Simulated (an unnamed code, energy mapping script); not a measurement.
**Spin model of EuO in the rock-salt structure from collinear orders**

Aim: the exchange couplings of EuO in the rock-salt structure from the energies of a few collinear orders, and the ordering temperature that they give.

Calculated with the unnamed code; PBEsol with U = 1.98 eV on Eu f, ortho-atomic projectors; plane waves, U on orthogonalised atomic orbitals unless named otherwise, collinear spin, no spin–orbit coupling.

**Measured values to reproduce.**

“Epitaxy, stoichiometry, and magnetic properties of Gd-doped EuO films on YSZ (001)” (2009, arxiv:0903.1632) quotes from earlier work for EuO, rock salt (literature value, 300 K): lattice constant a (cubic lattice constant) 5.144 Å [Literature value at room temperature, quoted for substrate matching].

“Growth of EuO single crystals at reduced temperatures” (2016, arxiv:1611.07465) quotes from earlier work for EuO, rock salt (undoped EuO, earlier literature): ordering temperature (Curie temperature of pristine EuO) 69 K [literature value quoted for comparison].

This is a report of a sequence of runs, with most program output left out.

### 1. The starting structure

Symmetry: Fm-3m, No. 225, cubic system. Conventional cell: a = 5.085 Å, b = 5.085 Å, c = 5.085 Å, α = 90.00°, β = 90.00°, γ = 90.00°. Nearest to Eu lie 6 O at 2.54 Å. Nearest to O lie 6 Eu at 2.54 Å. rocksalt prototype, lattice guessed from radii. Farther neighbours and most contacts between anions are not listed.

This cell was built for the study (rocksalt prototype, lattice guessed from radii), not taken from an experiment; the compound need not form in this structure.

The cell was relaxed beforehand in the unnamed code under PBEsol with U = 6 eV on Eu f, ortho-atomic projectors, from parallel moments.

A Hubbard U penalises fractional filling of the shell. It raises the cost of virtual hops to the neighbours, so couplings that rest on such hops usually weaken.

### 2. Which atoms carry moments

One run in the crystal's own cell, under PBEsol with U = 4.8 eV on Eu f, ortho-atomic projectors, shows which elements keep a moment. Transition or f elements with 0.3 μB or more enter the spin model; moments induced on other atoms do not.

The input, input.yaml:

```yaml
crystal:
  lattice:
    - [0.0, 2.54273306, 2.54273306]
    - [2.54273306, 0.0, 2.54273306]
    - [2.54273306, 2.54273306, 0.0]
  atoms:
    - { symbol: Eu, position: [0.0, 0.0, 0.0], spin: 7.0 }
    - { symbol: O, position: [0.5, 0.5, 0.5] }
magnetization:
  spin_polarized: true
kpoints:
  mp_grid: { grid: [9, 9, 9] }
hamiltonian:
  xc: pbesol
  hubbard:
    sites: [{ species: Eu, l: f, u_eff: 4.8 }]
    projectors: ortho-atomic
scf:
  occupations: { method: fermi_dirac, width: 0.05 }
output:
  eigenvalues: true
```

Started as:

```console
dft run input.yaml --threads 4 --pin off --max-ram 8192MiB --backend cpu --events-out ev --progress --plain --runs-dir out
```

The job ended after 2.4 s (4 threads of Arm Neoverse V2, shared host; peak memory 0.39 GiB).

Spin moment in the sphere by atom:

| atom | spin moment in the sphere (μB) |
| --- | --- |
| Eu1 | 6.72 |
| O2 | -0.09 |

The run ends ferromagnetic; Eu carries the moments.

### 3. Seed run in the crystal's own cell

A corrected shell can settle in several orbital fillings. One parallel run, with an occupation width a fifth wider than the orders use, therefore is to supply the occupation matrices. All orders start from them.

input.yaml, the sections that differ from step 2:

```yaml
kpoints:
  mp_grid: { grid: [13, 13, 13] }
hamiltonian:
  xc: pbesol
  hubbard:
    sites: [{ species: Eu, l: f, u_eff: 1.98 }]
    projectors: ortho-atomic
scf:
  occupations: { method: fermi_dirac, width: 0.06 }
# crystal, magnetization, output: as in step 2
```

Wall time 2.4 s (4 threads); peak memory 0.43 GiB; 8 s of CPU time.

This step gave:

```yaml
final_state: ferromagnetic
electrons_in_the_corrected_shells: 6.835 e
largest_moment: 6.649 μB
```

### 4. Run 1 (parallel; cell A, 4 atoms)

Each cell gets its own parallel run on the same mesh, so that most of the mesh error cancels in the differences.

The input, input.yaml:

```yaml
crystal:
  lattice:
    - [0.0, -2.54273306, -2.54273306]
    - [0.0, 2.54273306, -2.54273306]
    - [5.08546612, 0.0, 0.0]
  atoms:
    - { symbol: Eu, position: [0.5, 0.5, 0.5], spin: 7.0 }
    - { symbol: Eu, position: [0.0, 0.0, 0.0], spin: 7.0 }
    - { symbol: O, position: [0.5, 0.5, 0.0] }
    - { symbol: O, position: [0.0, 0.0, 0.5] }
magnetization:
  spin_polarized: true
kpoints:
  mp_grid: { grid: [11, 11, 8] }
hamiltonian:
  xc: pbesol
  hubbard:
    sites:
      - { species: Eu, l: f, u_eff: 1.98 }
      - { site: 0, l: f, u_eff: 1.98, starting_ns: [{ spin: up, occupation_matrix: eu1_major }, { spin: down, occupation_matrix: eu1_minor }] }
      - { site: 1, l: f, u_eff: 1.98, starting_ns: [{ spin: up, occupation_matrix: eu1_major }, { spin: down, occupation_matrix: eu1_minor }] }
    projectors: ortho-atomic
    occupation_matrices:
      eu1_major:
        matrix:
          - [0.962, 0.0, 0.0, 0.0, 0.0, 0.0, 0.0]
          - [0.0, 0.976, 0.0, 0.0, 0.0, 0.011, 0.0]
          - [0.0, 0.0, 0.976, 0.0, 0.0, 0.0, -0.011]
          - [0.0, 0.0, 0.0, 0.984, 0.0, 0.0, 0.0]
          - [0.0, 0.0, 0.0, 0.0, 0.968, 0.0, 0.0]
          - [0.0, 0.011, 0.0, 0.0, 0.0, 0.97, 0.0]
          - [0.0, 0.0, -0.011, 0.0, 0.0, 0.0, 0.97]
      eu1_minor:
        matrix:
          - [0.007, 0.0, 0.0, 0.0, 0.0, 0.0, 0.0]
          - [0.0, 0.004, 0.0, 0.0, 0.0, -0.002, 0.0]
          - [0.0, 0.0, 0.004, 0.0, 0.0, 0.0, 0.002]
          - [0.0, 0.0, 0.0, 0.003, 0.0, 0.0, 0.0]
          - [0.0, 0.0, 0.0, 0.0, 0.001, 0.0, 0.0]
          - [0.0, -0.002, 0.0, 0.0, 0.0, 0.005, 0.0]
          - [0.0, 0.0, 0.002, 0.0, 0.0, 0.0, 0.005]
scf:
  occupations: { method: fermi_dirac, width: 0.05 }
output:
  eigenvalues: true
  write_density: true
  write_potential: true
  elf: true
  volumetric_format: npy
```

It took 25 s on 4 threads; peak memory 0.93 GiB.

Spin moment in the sphere by atom:

| atom | spin moment in the sphere (μB) |
| --- | --- |
| Eu1 | 6.65 |
| Eu2 | 6.65 |
| O3 | -0.09 |
| O4 | -0.09 |

The run ends ferromagnetic.

Spin density in the ac plane of the conventional cell at fractional y = 0.000, with atoms of Eu and O within 0.2 Å of it.

Ten even steps from '0' (0 e/Å³) to '9' (14 e/Å³), each cell a mean:
```
72000000000015
10000000000001
00000000000000
00000000000000
00000000000000
00000023100000
00000179300000
00000157200000
00000011000000
00000000000000
00000000000000
00000000000000
31000000000002
93000000000017
```
Columns run along a (5.1 Å), rows up along c (5.1 Å), edges of the conventional cell, whose origin can differ from the input's. Atoms in or near the plane, at fractional coordinates: Eu at (0.50, 0.50), Eu at (0.00, 0.00), O at (0.00, 0.50), O at (0.50, 0.00).

ELF in the ac plane of the conventional cell at fractional y = 0.000, with atoms of Eu and O within 0.2 Å of it. It is the smooth field of the valence electrons, not physical close to the nuclei.

Values, 14 rows by 14 columns, each cell a mean:
```
0.36 0.70 0.64 0.21 0.37 0.76 0.71 0.62 0.78 0.60 0.18 0.45 0.74 0.52
0.75 0.72 0.48 0.14 0.28 0.65 0.77 0.78 0.73 0.47 0.13 0.29 0.64 0.75
0.49 0.39 0.19 0.07 0.13 0.29 0.39 0.41 0.34 0.21 0.08 0.11 0.30 0.46
0.20 0.17 0.11 0.06 0.07 0.14 0.22 0.24 0.18 0.10 0.05 0.08 0.14 0.19
0.64 0.56 0.34 0.10 0.18 0.48 0.66 0.68 0.59 0.32 0.09 0.20 0.48 0.62
0.75 0.78 0.55 0.16 0.38 0.72 0.70 0.63 0.75 0.58 0.18 0.33 0.73 0.78
0.45 0.75 0.63 0.19 0.48 0.74 0.35 0.14 0.63 0.67 0.24 0.39 0.77 0.61
0.62 0.78 0.60 0.18 0.45 0.74 0.52 0.36 0.70 0.64 0.21 0.37 0.76 0.71
0.78 0.73 0.47 0.13 0.29 0.64 0.75 0.75 0.72 0.48 0.14 0.28 0.65 0.77
0.41 0.34 0.21 0.08 0.11 0.30 0.46 0.49 0.39 0.19 0.07 0.13 0.29 0.39
0.24 0.18 0.10 0.05 0.08 0.14 0.19 0.20 0.17 0.11 0.06 0.07 0.14 0.22
0.68 0.59 0.32 0.09 0.20 0.48 0.62 0.64 0.56 0.34 0.10 0.18 0.48 0.66
0.63 0.75 0.58 0.18 0.33 0.73 0.78 0.75 0.78 0.55 0.16 0.38 0.72 0.70
0.14 0.63 0.67 0.24 0.39 0.77 0.61 0.45 0.75 0.63 0.19 0.48 0.74 0.35
```
Columns run along a (5.1 Å), rows up along c (5.1 Å), edges of the conventional cell, whose origin can differ from the input's. Atoms in or near the plane, at fractional coordinates: Eu at (0.50, 0.50), Eu at (0.00, 0.00), O at (0.00, 0.50), O at (0.50, 0.00).

### 5. Run 2 (compensated +−; cell A, 4 atoms)

This order reverses 8 of the 12 neighbours at 3.60 Å, 0 of the 6 neighbours at 5.08 Å and 16 of the 24 neighbours at 6.23 Å, counted for an average magnetic atom.

input.yaml: that of step 4 with these lines changed.

```diff
@@ -7,3 +7,3 @@
     - { symbol: Eu, position: [0.5, 0.5, 0.5], spin: 7.0 }
-    - { symbol: Eu, position: [0.0, 0.0, 0.0], spin: 7.0 }
+    - { symbol: Eu, position: [0.0, 0.0, 0.0], spin: -7.0 }
     - { symbol: O, position: [0.5, 0.5, 0.0] }
@@ -20,3 +20,3 @@
       - { site: 0, l: f, u_eff: 1.98, starting_ns: [{ spin: up, occupation_matrix: eu1_major }, { spin: down, occupation_matrix: eu1_minor }] }
-      - { site: 1, l: f, u_eff: 1.98, starting_ns: [{ spin: up, occupation_matrix: eu1_major }, { spin: down, occupation_matrix: eu1_minor }] }
+      - { site: 1, l: f, u_eff: 1.98, starting_ns: [{ spin: up, occupation_matrix: eu1_minor }, { spin: down, occupation_matrix: eu1_major }] }
     projectors: ortho-atomic
```

Wall time 21 s (4 threads); peak memory 0.96 GiB; 80 s of CPU time.

Spin moment in the sphere by atom:

| atom | spin moment in the sphere (μB) |
| --- | --- |
| Eu1 | 6.60 |
| Eu2 | -6.60 |
| O3 | 0.03 |
| O4 | -0.03 |

The run ends antiferromagnetic, 44.80 meV a magnetic atom above the parallel order of its cell (energies taken at zero occupation width, not the printed F).

Spin density in the ac plane of the conventional cell at fractional y = 0.000, with atoms of Eu and O within 0.2 Å of it.

Values in e/Å³, 14 rows by 14 columns, each cell a mean:
```
-10  -3   0   0   0   0   0   0   0   0   0   0  -1  -7
 -2  -1   0   0   0   0   0   0   0   0   0   0   0  -1
  0   0   0   0   0   0   0   0   0   0   0   0   0   0
  0   0   0   0   0   0   0   0   0   0   0   0   0   0
  0   0   0   0   0   0   0   0   0   0   0   0   0   0
  0   0   0   0   0   1   3   5   2   0   0   0   0   0
  0   0   0   0   0   2  10  14   5   0   0   0   0   0
  0   0   0   0   0   1   7  10   3   0   0   0   0   0
  0   0   0   0   0   0   1   2   1   0   0   0   0   0
  0   0   0   0   0   0   0   0   0   0   0   0   0   0
  0   0   0   0   0   0   0   0   0   0   0   0   0   0
  0   0   0   0   0   0   0   0   0   0   0   0   0   0
 -5  -2   0   0   0   0   0   0   0   0   0   0  -1  -3
-14  -5   0   0   0   0   0   0   0   0   0   0  -2 -10
```
Columns run along a (5.1 Å), rows up along c (5.1 Å), edges of the conventional cell, whose origin can differ from the input's. Atoms in or near the plane, at fractional coordinates: Eu at (0.50, 0.50), Eu at (0.00, 0.00), O at (0.00, 0.50), O at (0.50, 0.00).

ELF in the ac plane of the conventional cell at fractional y = 0.000, with atoms of Eu and O within 0.2 Å of it. It is the smooth field of the valence electrons, not physical close to the nuclei.

Ten even steps from '_' (0.05) to '@' (0.78), each cell a mean:
```
==%%%%::==@@%%##@@##..++@@**
@@@@++..--%%@@@@@@++..--%%@@
++==..__..--====--::____--++
::..______..::::..______....
%%**--__..++%%%%##--__::++##
@@@@**..==@@%%##@@##..--@@@@
++@@##..++@@==..##%%::==@@##
##@@##..++@@**==%%%%::==@@%%
@@@@++..--%%@@@@@@++..--%%@@
==--::____--++++==..__..--==
::..______....::..______..::
%%##--__::++##%%**--__..++%%
##@@##..--@@@@@@@@**..==@@%%
..##%%::==@@##++@@##..++@@==
```
Columns run along a (5.1 Å), rows up along c (5.1 Å), edges of the conventional cell, whose origin can differ from the input's. Atoms in or near the plane, at fractional coordinates: Eu at (0.50, 0.50), Eu at (0.00, 0.00), O at (0.00, 0.50), O at (0.50, 0.00).

### 6. Parallel start in cell B (4 atoms)

The parallel order again, as the reference for this cell.

This run holds the same structure in another cell (c 5.085 → 6.228 Å, α 90.0 → 73.2°, β 90.0 → 73.2°, γ 90.0 → 60.0°).

input.yaml: that of step 5 with these lines changed.

```diff
@@ -3,9 +3,9 @@
     - [0.0, -2.54273306, -2.54273306]
-    - [0.0, 2.54273306, -2.54273306]
-    - [5.08546612, 0.0, 0.0]
+    - [-2.54273306, 0.0, -2.54273306]
+    - [2.54273306, 2.54273306, -5.08546612]
   atoms:
     - { symbol: Eu, position: [0.5, 0.5, 0.5], spin: 7.0 }
-    - { symbol: Eu, position: [0.0, 0.0, 0.0], spin: -7.0 }
-    - { symbol: O, position: [0.5, 0.5, 0.0] }
-    - { symbol: O, position: [0.0, 0.0, 0.5] }
+    - { symbol: Eu, position: [0.0, 0.0, 0.0], spin: 7.0 }
+    - { symbol: O, position: [0.75, 0.75, 0.75] }
+    - { symbol: O, position: [0.25, 0.25, 0.25] }
 magnetization:
@@ -13,3 +13,3 @@
 kpoints:
-  mp_grid: { grid: [11, 11, 8] }
+  mp_grid: { grid: [13, 13, 13] }
 hamiltonian:
@@ -20,3 +20,3 @@
       - { site: 0, l: f, u_eff: 1.98, starting_ns: [{ spin: up, occupation_matrix: eu1_major }, { spin: down, occupation_matrix: eu1_minor }] }
-      - { site: 1, l: f, u_eff: 1.98, starting_ns: [{ spin: up, occupation_matrix: eu1_minor }, { spin: down, occupation_matrix: eu1_major }] }
+      - { site: 1, l: f, u_eff: 1.98, starting_ns: [{ spin: up, occupation_matrix: eu1_major }, { spin: down, occupation_matrix: eu1_minor }] }
     projectors: ortho-atomic
@@ -45,5 +45 @@
   eigenvalues: true
-  write_density: true
-  write_potential: true
-  elf: true
-  volumetric_format: npy
```

It took 69 s on 4 threads; peak memory 2.3 GiB; 4.2 min of CPU time.

The run ends ferromagnetic. For each magnetic atom its energy differs from the parallel run of the first cell by -0.03 meV, an error that one common reference would have brought in.

### 7. Run 4 (compensated +−; cell B, 4 atoms)

This order reverses 6 of the 12 neighbours at 3.60 Å, 6 of the 6 neighbours at 5.08 Å and 12 of the 24 neighbours at 6.23 Å, counted for an average magnetic atom.

input.yaml: that of step 6 with these lines changed.

```diff
@@ -7,3 +7,3 @@
     - { symbol: Eu, position: [0.5, 0.5, 0.5], spin: 7.0 }
-    - { symbol: Eu, position: [0.0, 0.0, 0.0], spin: 7.0 }
+    - { symbol: Eu, position: [0.0, 0.0, 0.0], spin: -7.0 }
     - { symbol: O, position: [0.75, 0.75, 0.75] }
@@ -20,3 +20,3 @@
       - { site: 0, l: f, u_eff: 1.98, starting_ns: [{ spin: up, occupation_matrix: eu1_major }, { spin: down, occupation_matrix: eu1_minor }] }
-      - { site: 1, l: f, u_eff: 1.98, starting_ns: [{ spin: up, occupation_matrix: eu1_major }, { spin: down, occupation_matrix: eu1_minor }] }
+      - { site: 1, l: f, u_eff: 1.98, starting_ns: [{ spin: up, occupation_matrix: eu1_minor }, { spin: down, occupation_matrix: eu1_major }] }
     projectors: ortho-atomic
```

Wall time 63 s (4 threads); peak memory 2.4 GiB; 4 min of CPU time.

The run ends antiferromagnetic, 50.18 meV a magnetic atom above the parallel order of its cell (energies taken at zero occupation width, not the printed F).

### 8. Order 5: parallel, cell C of 6 atoms

The input, input.yaml:

```yaml
crystal:
  lattice:
    - [0.0, 2.54273306, 2.54273306]
    - [0.0, 2.54273306, -2.54273306]
    - [-7.62819918, -2.54273306, 0.0]
  atoms:
    - { symbol: Eu, position: [0.0, 0.0, 0.0], spin: 7.0 }
    - { symbol: Eu, position: [0.333333333, 0.333333333, 0.666666667], spin: 7.0 }
    - { symbol: Eu, position: [0.666666667, 0.666666667, 0.333333333], spin: 7.0 }
    - { symbol: O, position: [0.833333333, 0.833333333, 0.666666667] }
    - { symbol: O, position: [0.166666667, 0.166666667, 0.333333333] }
    - { symbol: O, position: [0.5, 0.5, 0.0] }
magnetization:
  spin_polarized: true
kpoints:
  mp_grid: { grid: [11, 11, 11] }
hamiltonian:
  xc: pbesol
  hubbard:
    sites:
      - { species: Eu, l: f, u_eff: 1.98 }
      - { site: 0, l: f, u_eff: 1.98, starting_ns: [{ spin: up, occupation_matrix: eu1_major }, { spin: down, occupation_matrix: eu1_minor }] }
      - { site: 1, l: f, u_eff: 1.98, starting_ns: [{ spin: up, occupation_matrix: eu1_major }, { spin: down, occupation_matrix: eu1_minor }] }
      - { site: 2, l: f, u_eff: 1.98, starting_ns: [{ spin: up, occupation_matrix: eu1_major }, { spin: down, occupation_matrix: eu1_minor }] }
    projectors: ortho-atomic
    occupation_matrices:
      eu1_major:
        matrix:
          - [0.962, 0.0, 0.0, 0.0, 0.0, 0.0, 0.0]
          - [0.0, 0.976, 0.0, 0.0, 0.0, 0.011, 0.0]
          - [0.0, 0.0, 0.976, 0.0, 0.0, 0.0, -0.011]
          - [0.0, 0.0, 0.0, 0.984, 0.0, 0.0, 0.0]
          - [0.0, 0.0, 0.0, 0.0, 0.968, 0.0, 0.0]
          - [0.0, 0.011, 0.0, 0.0, 0.0, 0.97, 0.0]
          - [0.0, 0.0, -0.011, 0.0, 0.0, 0.0, 0.97]
      eu1_minor:
        matrix:
          - [0.007, 0.0, 0.0, 0.0, 0.0, 0.0, 0.0]
          - [0.0, 0.004, 0.0, 0.0, 0.0, -0.002, 0.0]
          - [0.0, 0.0, 0.004, 0.0, 0.0, 0.0, 0.002]
          - [0.0, 0.0, 0.0, 0.003, 0.0, 0.0, 0.0]
          - [0.0, 0.0, 0.0, 0.0, 0.001, 0.0, 0.0]
          - [0.0, -0.002, 0.0, 0.0, 0.0, 0.005, 0.0]
          - [0.0, 0.0, 0.002, 0.0, 0.0, 0.0, 0.005]
scf:
  occupations: { method: fermi_dirac, width: 0.05 }
output:
  eigenvalues: true
```

Wall time 59 s (4 threads); peak memory 1.9 GiB; 3.5 min of CPU time.

The run ends ferromagnetic. For each magnetic atom its energy differs from the parallel run of the first cell by 0.02 meV, an error that one common reference would have brought in.

### 9. Run 6 (uncompensated ++−; cell C, 6 atoms)

This order reverses 5.33 of the 12 neighbours at 3.60 Å, 1.33 of the 6 neighbours at 5.08 Å and 16 of the 24 neighbours at 6.23 Å, counted for an average magnetic atom.

input.yaml: that of step 8 with these lines changed.

```diff
@@ -8,3 +8,3 @@
     - { symbol: Eu, position: [0.333333333, 0.333333333, 0.666666667], spin: 7.0 }
-    - { symbol: Eu, position: [0.666666667, 0.666666667, 0.333333333], spin: 7.0 }
+    - { symbol: Eu, position: [0.666666667, 0.666666667, 0.333333333], spin: -7.0 }
     - { symbol: O, position: [0.833333333, 0.833333333, 0.666666667] }
@@ -23,3 +23,3 @@
       - { site: 1, l: f, u_eff: 1.98, starting_ns: [{ spin: up, occupation_matrix: eu1_major }, { spin: down, occupation_matrix: eu1_minor }] }
-      - { site: 2, l: f, u_eff: 1.98, starting_ns: [{ spin: up, occupation_matrix: eu1_major }, { spin: down, occupation_matrix: eu1_minor }] }
+      - { site: 2, l: f, u_eff: 1.98, starting_ns: [{ spin: up, occupation_matrix: eu1_minor }, { spin: down, occupation_matrix: eu1_major }] }
     projectors: ortho-atomic
```

Wall time 60 s (4 threads); peak memory 2 GiB; 3.8 min of CPU time.

The run ends ferrimagnetic, 32.67 meV a magnetic atom above the parallel order of its cell (energies taken at zero occupation width, not the printed F).

### 10. Run 7 (parallel; cell D, 6 atoms)

This run holds the same structure in another cell (c 8.041 → 8.808 Å, α 102.9 → 90.0°, β 102.9 → 90.0°, γ 90.0 → 120.0°).

input.yaml: that of step 9 with these lines changed.

```diff
@@ -3,11 +3,11 @@
     - [0.0, 2.54273306, 2.54273306]
-    - [0.0, 2.54273306, -2.54273306]
-    - [-7.62819918, -2.54273306, 0.0]
+    - [-2.54273306, 0.0, -2.54273306]
+    - [-5.08546612, -5.08546612, 5.08546612]
   atoms:
     - { symbol: Eu, position: [0.0, 0.0, 0.0], spin: 7.0 }
-    - { symbol: Eu, position: [0.333333333, 0.333333333, 0.666666667], spin: 7.0 }
-    - { symbol: Eu, position: [0.666666667, 0.666666667, 0.333333333], spin: -7.0 }
-    - { symbol: O, position: [0.833333333, 0.833333333, 0.666666667] }
-    - { symbol: O, position: [0.166666667, 0.166666667, 0.333333333] }
-    - { symbol: O, position: [0.5, 0.5, 0.0] }
+    - { symbol: Eu, position: [0.333333333, 0.666666667, 0.666666667], spin: 7.0 }
+    - { symbol: Eu, position: [0.666666667, 0.333333333, 0.333333333], spin: 7.0 }
+    - { symbol: O, position: [0.666666667, 0.333333333, 0.833333333] }
+    - { symbol: O, position: [0.0, 0.0, 0.5] }
+    - { symbol: O, position: [0.333333333, 0.666666667, 0.166666667] }
 magnetization:
@@ -15,3 +15,3 @@
 kpoints:
-  mp_grid: { grid: [11, 11, 11] }
+  mp_grid: { grid: [13, 13, 5] }
 hamiltonian:
@@ -23,3 +23,3 @@
       - { site: 1, l: f, u_eff: 1.98, starting_ns: [{ spin: up, occupation_matrix: eu1_major }, { spin: down, occupation_matrix: eu1_minor }] }
-      - { site: 2, l: f, u_eff: 1.98, starting_ns: [{ spin: up, occupation_matrix: eu1_minor }, { spin: down, occupation_matrix: eu1_major }] }
+      - { site: 2, l: f, u_eff: 1.98, starting_ns: [{ spin: up, occupation_matrix: eu1_major }, { spin: down, occupation_matrix: eu1_minor }] }
     projectors: ortho-atomic
```

It took 62 s on 4 threads; peak memory 2 GiB; 3.7 min of CPU time.

The run ends ferromagnetic. For each magnetic atom its energy differs from the parallel run of the first cell by 0.03 meV, an error that one common reference would have brought in.

(Continued in part 2 of 2.)

[Logs and program files are shortened in this print: banners, set-up blocks, solver, clock and traceback lines can be left out without a mark of their own.]

[Logs are printed without paths, hosts, clocks, repeated set-up lines and the standing remarks that a program may print on its own settings, such as how far it seeks lower states.]

[Hosts, paths, dates, database ids (printed as entryN), source tags and the programs' standing remarks are cut or masked in the printed files.]

[Where a cell is said to come from a database of computed structures, the database is the Materials Project.]
